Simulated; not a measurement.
# One crystal, many levels of theory: GaS (layers cut from the bulk crystal)

Aim: the gap of GaS (layers cut from the bulk crystal) at several levels of theory on one structure, with the time that each takes.

Program: an electronic-structure code. Level of theory: density functionals, hybrids and G0W0, plane waves, PAW. Results are calculated unless marked as measured.

**1. Starting point**

The cell holds 4 atoms: 2 S and 2 Ga. Its edges and angles: a = 3.592 Å, b = 3.592 Å, c = 32.500 Å, α = 90.0°, β = 90.0°, γ = 120.0°. It derives from GaS. Vacuum lies along c.

The structure was relaxed with PBE-D3(BJ). At the settings of the band run the largest force is still 0.08 eV/Å. The runs that relaxed it are not among those shown. The Coulomb interaction is cut off across the vacuum.

The logs state that the PAW files were generated under PBE.

**2. PBE on the 6×6×1 mesh**

Levels along a band path and on the mesh show where this functional puts the band edges.

This step: DFT, PBE, plane waves, PAW; PAW set soft_1.

The input, input.yaml:

```yaml
crystal:
  lattice:
    - [3.5916923654, 0.0, 0.0]
    - [-1.7958461827, 3.110496831, 0.0]
    - [0.0, 0.0, 32.5]
  atoms:
    - { symbol: S, position: [0.6666666667, 0.3333333333, 0.4286918866] }
    - { symbol: Ga, position: [0.3333333333, 0.6666666667, 0.4623077254] }
    - { symbol: Ga, position: [0.3333333333, 0.6666666667, 0.5376922746] }
    - { symbol: S, position: [0.6666666667, 0.3333333333, 0.5713081134] }
  periodic: [true, true, false]
kpoints:
  mp_grid: { grid: [6, 6, 1] }
  band_path:
    path:
      - [0, 0, 0]
      - [0.5, 0, 0]
      - [0.3333333333333, 0.3333333333333, 0]
      - [0, 0, 0]
    npoints: 10
hamiltonian:
  xc: pbe
  pseudopotentials: { kind: paw, paw: { folder: soft_1 } }
scf:
  occupations: { method: fermi_dirac, width: 0.02 }
  n_extra_bands: 5
output:
  eigenvalues: true
  forces: true
  stress: true
  write_density: true
  write_potential: true
  elf: true
  volumetric_format: npy
```

Command:

```
> dft run input.yaml --threads 4 --pin off --max-ram 17510MiB --backend cpu --events-out ev --progress --plain --runs-dir out
```

Numbers of over 12 decimals in the logs are rounded to 6 here.

The log of the run:

```text
scf.n_extra_bands = 5 over 19 filled bands (N_el = 38.0): the run solves 24 bands
Engine: dft, aarch64-unknown-linux-gnu
Pseudopotentials: kind: paw
Pseudopotential: S, paw, valence charge 6, recommended cutoff 420 eV (normal), soft_1/S.paw
Pseudopotential: Ga, paw, valence charge 13, recommended cutoff 420 eV (normal), soft_1/Ga.paw
Functional definition: PBE
  parameter kappa = 0.804
  parameter beta = 0.066725
  exchange = pbe_x(kappa = kappa, mu = beta*pi^2/3)
  correlation = pbe_c(beta = beta)
Crystal: 4 atoms, lattice volume = 363.088 Å³
Basis set: ecut = 420 eV, 6985 PW (Γ), exchange–correlation on 50×50×450 points (8 copies of the dense FFT grid, shifted against one another)
Bands: 24, of which v1, the nominal top of the filled ones, is band 19 counted from 1 (18 counted from 0)
Symmetry: 12 space group operations
Space group: P-6m2 (ITA 187), of the structure as read, at distance tolerance 7.1e-5 Å
k-points: 7 of 36 (time reversal used)
Non-local potential: S, projectors of the file, l = 0: 2, l = 1: 2, l = 2: 1
Non-local potential: Ga, projectors of the file, l = 0: 2, l = 1: 2, l = 2: 3, l = 3: 1
PAW form: soft (Blöchl's): semilocal exchange-correlation on the pseudo side does not see the compensation charge
PAW one-centre angular grid: S, 110 points (default); XC on 64 Gauss nodes
PAW one-centre angular grid: Ga, 590 points (default); XC on 64 Gauss nodes
Initial density: superposition of atomic densities (neutral atoms: chi_scale 0, normalization atom)
Initial wavefunctions: pseudopotential atomic-orbital guess
Functional: x = pbe(κ = 0.804, μ = 0.219515), c = pbe(β = 0.066725)
SCF iter   1: F=—  HF=-9373.233259 eV  |F-HF|=—  |Δ(HF+E_count)|=         —  Δρ=2.16e-2  dr2=1.94e0  ethr=3.10e-3  ⟨swp⟩=14.4  Hψ=1292  notcnv=0
preconditioner: auto → Resta (q_TF=auto, 1.873 Å⁻¹)  ε∞=1.7  [insulator: Δε(μ)=2.712 eV  Ē_g=14.088 eV  σ=0.020 eV  W_gap=1.00  n_scr=18 (ndim 8)  ℏωp=12.0 eV  f_vac=0.736  D(μ)=0.00/eV (n_scr^D=0)  ε∞_Penn≈1.7  vacuum switching on, ρ_ref=1.4e-2 e/Å³]
SCF iter   2: F=—  HF=-9372.838655 eV  |F-HF|=—  |Δ(HF+E_count)|=   3.95e-1  Δρ=1.13e-2  dr2=4.65e-1  ethr=3.10e-3  ⟨swp⟩=5.0  Hψ=480  notcnv=0  defer=7
SCF iter   3: F=—  HF=-9372.805868 eV  |F-HF|=—  |Δ(HF+E_count)|=   3.28e-2  Δρ=5.22e-3  dr2=1.42e-1  ethr=1.22e-3  ⟨swp⟩=4.7  Hψ=395  notcnv=0  defer=7
SCF iter   4: F=—  HF=-9372.787160 eV  |F-HF|=—  |Δ(HF+E_count)|=   1.87e-2  Δρ=1.65e-3  dr2=5.51e-3  ethr=3.73e-4  ⟨swp⟩=4.4  Hψ=420  notcnv=0  defer=7
SCF iter   5: F=—  HF=-9372.788099 eV  |F-HF|=—  |Δ(HF+E_count)|=   9.40e-4  Δρ=1.72e-4  dr2=9.29e-5  ethr=1.45e-5  ⟨swp⟩=2.9  Hψ=349  notcnv=0  defer=7
SCF iter   6: F=—  HF=-9372.788102 eV  |F-HF|=—  |Δ(HF+E_count)|=   2.61e-6  Δρ=8.39e-5  dr2=3.56e-5  ethr=2.44e-7  ⟨swp⟩=3.1  Hψ=395  notcnv=0  defer=7
SCF iter   7: F=—  HF=-9372.788083 eV  |F-HF|=—  |Δ(HF+E_count)|=   1.90e-5  Δρ=2.51e-5  dr2=3.26e-6  ethr=9.38e-8  ⟨swp⟩=2.3  Hψ=313  notcnv=0  defer=7
SCF iter   8: F=—  HF=-9372.788085 eV  |F-HF|=—  |Δ(HF+E_count)|=   2.05e-6  Δρ=1.13e-5  dr2=7.99e-7  ethr=8.59e-9  ⟨swp⟩=3.3  Hψ=356  notcnv=0  defer=7
SCF iter   9: F=-9372.788085 eV  HF=-9372.788085 eV  |F-HF|=2.27e-8  |Δ(HF+E_count)|=   1.48e-7  Δρ=2.18e-6  dr2=3.21e-8  ethr=2.63e-10  ⟨swp⟩=21.9  Hψ=1985  notcnv=0
SCF 1 converged in 9 iterations: F = -9372.788085 eV  dr2 = 3.21e-8
[...]
NSCF: frozen V_eff on 31 k-points
SCF converged after 9 iterations
Free energy (F): -9372.788085 eV
Harris-Foulkes:  -9372.788085 eV  (|F-HF|=2.27e-8)
Internal energy: -9372.788085 eV  (E = F + TS)
E sigma→0 (E₀):  -9372.788085 eV
Fermi energy:    -4.989937 eV
--- Per-component energies (eV) ---
  E_band       = -608.860917
  E_kinetic    = 433.657759
  E_local      = -75235.018936  (includes V_loc(G=0)·N_el)
  E_nonlocal   = -116.753522
  E_hartree    = 37709.513575
  E_xc         = -303.650062
  E_vxc        = -276.204848  (∫ρ·V_xc dr)
  E_paw        = -5200.234442  (= ΣΔE_a)
  E_vpaw       = -833.548281  (= ΣTr[D̂ρ^β])
  E_aug_tail   = -0.000421  (compensation charges beyond the density's cutoff)
  E_ewald      = 33339.697964
  E_smearing   = -0.000000  (= −TS)
  E_closure    = -0.000000  (closes the sum)
  Σ components = -9372.788085   (vs F -9372.788085, Δ=0.00e0)
--- Forces (eV/Å), atoms counted from 1 ---
  atom   1  S      0.00000000     0.00000000    -0.07887146
  atom   2  Ga    -0.00000000     0.00000000    -0.05706109
  atom   3  Ga    -0.00000000     0.00000000     0.05706109
  atom   4  S      0.00000000     0.00000000     0.07887146
  max |Σ_I F_I| component: 1.02e-16 eV/Å
--- 2D stress c σ (N/m, compression-positive) ---
        1.317628       0.000000       0.000000
        0.000000       1.317628       0.000000
        0.000000       0.000000       0.000000
  P = ½ c Tr σ = 1.3176 N/m
--- Band table (eV; the first three rows and the last of 7) ---
  k-point 0: bands = [... 15 lower, -7.0782, -6.9812, -6.9812, -6.3727, -3.6596, -2.5908, -0.8716, -0.8716, ... 1 higher]
  k-point 1: bands = [... 15 lower, -8.2768, -7.4713, -7.3320, -6.2682, -2.7137, -2.3526, -0.9698 (-0.9698°), -0.4811, ... 1 higher]
  k-point 2: bands = [... 15 lower, -8.3850, -8.1054, -7.9093, -6.6951, -3.4968, -3.0298, -1.0817, -0.9919, ... 1 higher]
  k-point 6: bands = [... 15 lower, -9.9874, -8.4446, -7.8153, -7.6161, -3.5176, -2.3697, -1.2679, -0.4642, ... 1 higher]
  ° read free of the cell's end (the report's vacuum.weakly_bound_levels)
```

The job ended after 4.7 s (4 threads of Arm Neoverse V2, shared host; peak memory 0.61 GiB).

Reading the cycles: dr2 is the Hartree energy of the density residual (eV), the measure of convergence; HF is the Harris–Foulkes estimate of the energy, which meets the free energy F at convergence.

This step gave:

| Item | Value |
| --- | --- |
| filled bands | 19 |
| gap | 2.537 eV |
| valence top at | k = (0.100, 0.100, 0.000) |
| conduction bottom at | M |
| least direct gap | 2.713 eV |
| cell height | 32.5 Å |
| thickness between outer atoms | 4.635 Å |
| ionisation potential (top face) | 6.263 eV |
| electron affinity (top face) | 3.725 eV |

Over mesh and path the gap is 2.537 eV, from k = (0.100, 0.100, 0.000) to k = (0.500, 0.000, 0.000). The least direct gap found is 2.713 eV, at k = Γ. On the 6×6×1 mesh alone the same run gives 2.543 eV, so that mesh misses an edge of PBE: 2.543 − 2.537 = +0.006 eV.

**3. PBE+SOC on the 6×6×1 mesh**

This run has two-component orbitals with spin-orbit coupling.

This step: DFT, PBE with spin-orbit coupling, plane waves, PAW; PAW set soft_1.

The input, input.yaml:

```yaml
crystal:
  lattice:
    - [3.5916923654, 0.0, 0.0]
    - [-1.7958461827, 3.110496831, 0.0]
    - [0.0, 0.0, 32.5]
  atoms:
    - { symbol: S, position: [0.6666666667, 0.3333333333, 0.4286918866] }
    - { symbol: Ga, position: [0.3333333333, 0.6666666667, 0.4623077254] }
    - { symbol: Ga, position: [0.3333333333, 0.6666666667, 0.5376922746] }
    - { symbol: S, position: [0.6666666667, 0.3333333333, 0.5713081134] }
  periodic: [true, true, false]
kpoints:
  mp_grid: { grid: [6, 6, 1] }
  band_path:
    path:
      - [0.0, 0.0, 0.0]
      - [0.5, 0.0, 0.0]
      - [0.3333333333, 0.3333333333, 0.0]
      - [0.1, 0.1, 0.0]
    npoints: 1
hamiltonian:
  xc: pbe
  pseudopotentials: { kind: paw_fr, paw: { folder: soft_1 } }
scf:
  occupations: { method: fixed }
  n_extra_bands: 10
magnetization:
  noncollinear: true
  spin_orbit: true
output:
  eigenvalues: true
  forces: true
  stress: true
```

The log of the run:

```text
[...]
non-collinear run that drives no moment, with spin-orbit: no starting moment large enough to seed its density (crystal.atoms[].spin), no starting occupations that ask for one, no magnetisation constraint and no magnetic field, so the semilocal B_xc is pinned to zero
Crystal: 4 atoms, lattice volume = 363.088 Å³
Basis set: ecut = 420 eV, 6985 PW (Γ), exchange–correlation on 50×50×450 points (8 copies of the dense FFT grid, shifted against one another)
Bands: 48, of which v1, the nominal top of the filled ones, is band 38 counted from 1 (37 counted from 0)
Symmetry: 12 space group operations + 12 with time reversal
[...]
k-points: 7 of 36 (time reversal used)
Projection manifold: j_resolved (fully-relativistic pseudo-atomic orbitals)
[...]
atom   1  S      0.00000000     0.00000000    -0.07769519
  atom   2  Ga     0.00000000     0.00000000    -0.05627995
  atom   3  Ga     0.00000000     0.00000000     0.05627995
  atom   4  S      0.00000000     0.00000000     0.07769519
  max |Σ_I F_I| component: 9.95e-17 eV/Å
--- 2D stress c σ (N/m, compression-positive) ---
        1.309318       0.000000       0.000000
        0.000000       1.309318       0.000000
        0.000000       0.000000       0.000000
  P = ½ c Tr σ = 1.3093 N/m
--- Band table (eV; the first three rows and the last of 7) ---
  k-point 0: bands = [... 34 lower, -6.9460, -6.9460, -6.3691, -6.3691, -3.6590, -3.6590, -2.5922, -2.5922, ... 6 higher]
  k-point 1: bands = [... 34 lower, -7.3324, -7.3324, -6.2670, -6.2670, -2.7132, -2.7132, -2.3540, -2.3540, ... 6 higher]
  k-point 2: bands = [... 34 lower, -7.9099, -7.9099, -6.6942, -6.6942, -3.4966, -3.4966, -3.0293, -3.0293, ... 6 higher]
  k-point 6: bands = [... 34 lower, -7.8225, -7.8081, -7.6259, -7.6061, -3.5270, -3.5067, -2.3825, -2.3556, ... 6 higher]
  ° read free of the cell's end (the report's vacuum.weakly_bound_levels)
[key lines of the parts left out:]
SCF converged after 9 iterations
Magnetization: |M| = 0.0000 μB,  M = (+0.0000, +0.0000, +0.0000) μB
Free energy (F): -9372.959139 eV
Fermi energy:    -6.266958 eV
```

Elapsed: 15 s, on 4 threads; peak memory 1.6 GiB.

Numbers from this step:

```yaml
gap: 2.535 eV
valence_top_at: k = (0.100, 0.100, 0.000)
conduction_bottom_at: M
least_direct_gap: 2.710 eV
cell_height: 32.5 Å
thickness_between_outer_atoms: 4.635 Å
ionisation_potential_top_face: 6.260 eV
electron_affinity_top_face: 3.725 eV
```

Over mesh and listed points the gap is 2.535 eV, from k = (0.100, 0.100, 0.000) to k = (0.500, 0.000, 0.000). The least direct gap found is 2.710 eV, at k = Γ. On the 6×6×1 mesh alone the same run gives 2.542 eV, so that mesh misses an edge of PBE+SOC: 2.542 − 2.535 = +0.007 eV. PBE+SOC against PBE: 2.535 − 2.537 = −0.002 eV, with the same mesh, set of files (read in its fully relativistic form for the spin-orbit run) and cutoff, and both edges at the same k points. The spin-orbit run sees mesh and listed points alone, so its gap is an upper bound: the coupling can move an edge off these points, the more so as this crystal has no centre of inversion, and the change over the zone, its sign included where it is small, is not known.

**4. HSE06 on the 6×6×1 mesh**

HSE06 mixes in a quarter of exact exchange at short range.

This step: DFT, HSE06, plane waves, PAW; PAW set soft_1.

Changes to input.yaml since step 3:

```diff
@@ -21,13 +21,8 @@
 hamiltonian:
-  xc: pbe
-  pseudopotentials: { kind: paw_fr, paw: { folder: soft_1 } }
+  xc: hse06
+  pseudopotentials: { kind: paw, paw: { folder: soft_1 } }
 scf:
   occupations: { method: fixed }
-  n_extra_bands: 10
-magnetization:
-  noncollinear: true
-  spin_orbit: true
+  n_extra_bands: 5
 output:
   eigenvalues: true
-  forces: true
-  stress: true
```

The log of the run:

```text
[...]
davidson cushion auto → on  (no smearing: the cushion is to keep the highest requested band from converging to the state above it; pin scf.eigensolver.cushion to override)
Crystal: 4 atoms, lattice volume = 363.088 Å³
Basis set: ecut = 420 eV, 6985 PW (Γ)
Bands: 24, of which v1, the nominal top of the filled ones, is band 19 counted from 1 (18 counted from 0)
Symmetry: 12 space group operations
[...]
k-points: 7 of 36 (time reversal used)
[...]
k-point 0: bands = [... 15 lower, -7.7806, -7.6757, -7.6757, -6.9719, -3.2350, -2.1722, -0.3937, -0.3937, ... 1 higher]
  k-point 1: bands = [... 15 lower, -9.0855, -8.2030, -8.0561, -6.8763, -2.2376, -1.9931, -0.5101, -0.1431, ... 1 higher]
  k-point 2: bands = [... 15 lower, -9.2428, -8.8921, -8.6877, -7.3274, -3.2899, -2.5917, -0.7060, -0.6240, ... 1 higher]
  k-point 6: bands = [... 15 lower, -10.9504, -9.3260, -8.6471, -8.2861, -3.3969, -1.8597, -0.9626, -0.0392, ... 1 higher]
  the weakly bound empty levels are not read free of the cell's end (exact_exchange)
[key lines of the parts left out:]
Free energy (F): -9374.960882 eV
Fermi energy:    -6.876344 eV
```

Run time: 65 s. Hardware: 4 threads; peak memory 4.7 GiB; 4.1 min of CPU time.

Numbers from this step:

```
gap                             : 3.298 eV
valence top at                  : k = (0.100, 0.100, 0.000)
conduction bottom at            : M
least direct gap                : 3.737 eV
ionisation potential (top face) : 6.871 eV
electron affinity (top face)    : 3.573 eV
exact-exchange fraction         : 0.25
```

Over mesh and listed points the gap is 3.298 eV, from k = (0.100, 0.100, 0.000) to k = (0.500, 0.000, 0.000). The least direct gap found is 3.737 eV, at k = Γ. On the 6×6×1 mesh alone the same run gives 3.303 eV, so that mesh misses an edge of HSE06: 3.303 − 3.298 = +0.005 eV. HSE06 against PBE: 3.298 − 2.537 = +0.761 eV, with the same mesh, files and cutoff, and both edges at the same k points.

[end of part 1 of 2]

[Paths, hosts, dates, memory and timing lines, banners, echoed tables and standing remarks are left out of the program output.]

[Logs are printed without paths, hosts, clocks, repeated set-up lines and the standing remarks that a program may print on its own settings, such as how far it seeks lower states.]

[Runs of the session that timed out or met a known fault of the program may be left out.]

[Cells called generated may have been cut or substituted from an entry of the Crystallography Open Database or the Materials Project.]

[Hosts, paths, dates, database ids (printed as entryN), source tags and the programs' standing remarks are cut or masked in the printed files.]
